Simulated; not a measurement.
# CdF2 (model structure): what the settings do to the optical spectrum, part 3 of 3

Aim: to see which settings the spectrum of CdF2 (model structure) depends on, and what each costs. The cell was made here by substitution or stacking, whether or not such a phase is known.

DFT, PBE, plane-wave PAW, default files, scalar-relativistic, independent-particle optical response without local fields.

So far. Step 5 (Scissors of 0.8 eV): The static polarisability goes from 0.620 to 0.576 Å, the least direct gap goes from 3.87 to 4.67 eV, the onset goes from 4.90 to 5.68 eV and the strongest peak goes from 9.50 to 10.3 eV, at about the same cost. Step 7 (Functional LDA): The static polarisability goes from 0.620 to 0.655 Å, the least direct gap goes from 3.87 to 3.67 eV and the onset goes from 4.90 to 4.75 eV, at about the same cost.

## (8) Spin-orbit coupling

Spin-orbit coupling splits p, d and f bands, most on heavy atoms, and doubles the states to solve for.

This step: DFT, PBE, plane-wave PAW, default files, with spin-orbit coupling, independent-particle optical response without local fields.

The input, input.yaml:

```yaml
crystal:
  lattice:
    - [3.4314250001, 0.9148337505, 0.0]
    - [0.919586417, 3.4301214125, 0.0]
    - [0.0, 0.0, 28.1284082774]
  atoms:
    - { symbol: Cd, position: [0.172069967, 0.3375915743, 0.3345768229] }
    - { symbol: F, position: [-0.161272087, 0.0042339623, 0.2991978191] }
    - { symbol: F, position: [0.50537604, 0.6709273734, 0.3699397227] }
  periodic: [true, true, false]
kpoints:
  mp_grid: { grid: [9, 9, 1] }
scf:
  occupations: { method: fixed }
hamiltonian:
  xc: pbe
  pseudopotentials: { kind: paw_fr }
magnetization:
  noncollinear: true
  spin_orbit: true
output:
  optics:
    e_range: [0, 15]
    de: 0.05
    sigma: 0.1
    nscf_kmesh: { grid: [16, 16, 1] }
    bands: { spectra_wanted_up_to: 15 }
```

Launch:

```sh
$ dft run input.yaml --threads 4 --pin off --max-ram 8192MiB --backend cpu --events-out ev --progress --plain --runs-dir out
```

Numbers of over 12 decimals in the logs are rounded to 6 here.

The program printed:

```text
[...]
Crystal: 3 atoms, lattice volume = 307.414 Å³
Basis set: ecut = 420 eV, 5945 PW (Γ)
Bands: 42, of which v1, the nominal top of the filled ones, is band 34 counted from 1 (33 counted from 0)
[...]
k-points: 41 of 81 (time reversal used)
[...]
SCF 1 converged in 12 iterations: F = -9874.642749 eV  dr2 = 1.45e-12
[...]
SCF converged after 12 iterations
Magnetization: |M| = 0.0000 μB,  M = (+0.0000, +0.0000, +0.0000) μB
[...]
Free energy (F): -9874.642749 eV
[...]
Fermi energy:    -8.754388 eV
[...]
(head of the table of spectra)
# eps_inf(xx yy zz) = 1.277144 1.277149 1.222358
# eps_inf_bands = all
# eps_inf_summed_bands(xx yy zz) = 1.220744 1.220748 1.167361
# eps_inf_completed(xx yy zz) = 1.277144 1.277149 1.222358
# k_sum = mesh_cells
# eps2_relative_error = 0.0010
# eps_inf_relative_error = 0.0062
# f_sum_n_eff(xx yy zz) = 6.756460 6.756442 6.702822 of n_electrons = 34.000000
# f_sum_n_eff_momentum_only(xx yy zz) = 5.009448 5.009484 4.868658
# n_bands = 100
# n_bands_set_by = photon_energy
# valid_up_to_ev = 19.435052
# evaluated_top_ev = 123.450000
# all_electron_strengths = true
# band_completion = completed
# lanczos_steps = 9
# wanted_up_to_ev = 15.000000
# change_inside_cells = 0.0007 (estimated)
```

Elapsed: 18 min, on 4 threads of Intel Xeon Platinum 8259CL at 2.50GHz (Skylake/Cascade Lake), shared host; peak memory 5.6 GiB; 65 min of CPU time.

Read-outs, printed or worked out from the files:

```
static polarisability along x                         : 0.6204 Å
onset (0.5 % absorbance, or the direct gap if higher) : 4.895 eV
strongest absorbance peak                             : 9.477 eV
peak absorbance                                       : 7.838 %
least direct gap on the mesh                          : 3.832 eV
bands summed                                          : 100
spectra valid up to                                   : 19.44 eV
electrons in the f-sum                                : 6.756
```

The absorbance of the free sheet has structure finer than the step of the table below, so its rows give means over 0.5 eV, whole bins alone (the curve runs from 0 to 15 eV). Peaks (eV: height): base run 5.15: 2.90, 9.50: 7.92, 12.25: 5.12, 13.00: 4.09, 13.70: 4.60; spin-orbit coupling 5.15: 2.87, 9.50: 7.78, 12.25: 5.07, 13.00: 4.06, 13.70: 4.68.

The runs together. Absorbance of the free sheet against photon energy; means over each step:

```
photon energy (eV)  base run (%)  spin-orbit coupling (%)
               3.5        3.2e-5                   6.2e-5
               4.0        0.0547                   0.0564
               4.5         0.215                    0.218
               5.0          1.58                     1.57
               5.5          2.48                     2.48
               6.0          2.22                     2.22
               6.5          2.03                     2.03
               7.0          1.91                     1.93
               7.5          2.69                     2.70
               8.0          2.59                     2.58
               8.5          2.80                     2.80
               9.0          4.14                     4.17
               9.5          6.37                     6.41
              10.0          2.63                     2.59
              10.5          2.30                     2.30
              11.0          2.09                     2.12
              11.5          2.96                     2.99
              12.0          3.89                     3.95
              12.5          3.92                     3.81
              13.0          3.46                     3.51
              13.5          3.56                     3.66
              14.0          3.63                     3.57
              14.5          4.32                     4.57
```

The static polarisability stays at 0.620 Å, the least direct gap goes from 3.87 to 3.83 eV, the onset stays at 4.90 eV and the strongest peak goes from 9.50 to 9.48 eV, at 9.4 times the base run's time.

## (9) The ladder

Missteps, static runs and runs along another axis are left out of this table.

Times are for 4 threads of Intel Xeon Platinum 8259CL at 2.50GHz (Skylake/Cascade Lake), shared host. The runs compared:

```
no.                  run  static polarisability along x (Å)  least direct gap on the mesh (eV)  onset (0.5 % absorbance, or the direct gap if higher) (eV)     time  memory (GiB)
  1             spectrum                             0.6198                              3.870                                                       4.903  1.9 min           3.1
  2    functional r2SCAN                             0.5338                              4.562                                                       5.605    4 min           4.1
  3   scissors of 0.8 eV                             0.5756                              4.670                                                       5.681  1.8 min           3.0
  4       functional LDA                             0.6547                              3.671                                                       4.752    2 min           3.0
  5  spin-orbit coupling                             0.6204                              3.832                                                       4.895   18 min           5.6
```

## (10) Results

* static polarisability along x: 0.620 Å
* onset (0.5 % absorbance, or the direct gap if higher): 4.90 eV
* strongest absorbance peak: 9.50 eV
* peak absorbance: 7.92 %

What this shows: The static polarisability, missteps apart, moves most in “functional r2SCAN” (-14 %), “scissors of 0.8 eV” (-7 %) and “functional LDA” (+6 %). It changes by under 1 % in “spin-orbit coupling”. The absorbance passes 0.5 % only at 4.90 eV, 1.03 eV above the least direct gap: the lowest transitions are weak or forbidden for this polarisation, or few states take part. Across the runs of step 9 the static polarisability along x runs from 0.534 Å (functional r2SCAN) to 0.655 Å (functional LDA), while the wall time spans a factor of 9.8. Excitons and phonon-assisted transitions are missing, and so are local fields; PBE gaps are as a rule too small, which pulls the onset down and the polarisability up. In the base run ε includes the program's bounded estimate of what the bands above those summed add. In the base run the cell is 28.1 Å high, and the in-plane polarisability is (ε − 1) times that height over 4π; a run in another cell uses its own height.

[Logs are printed without paths, hosts, clocks, repeated set-up lines and the standing remarks that a program may print on its own settings, such as how far it seeks lower states.]

[Hosts, paths, dates, database ids (printed as entryN), source tags and the programs' standing remarks are cut or masked in the printed files.]
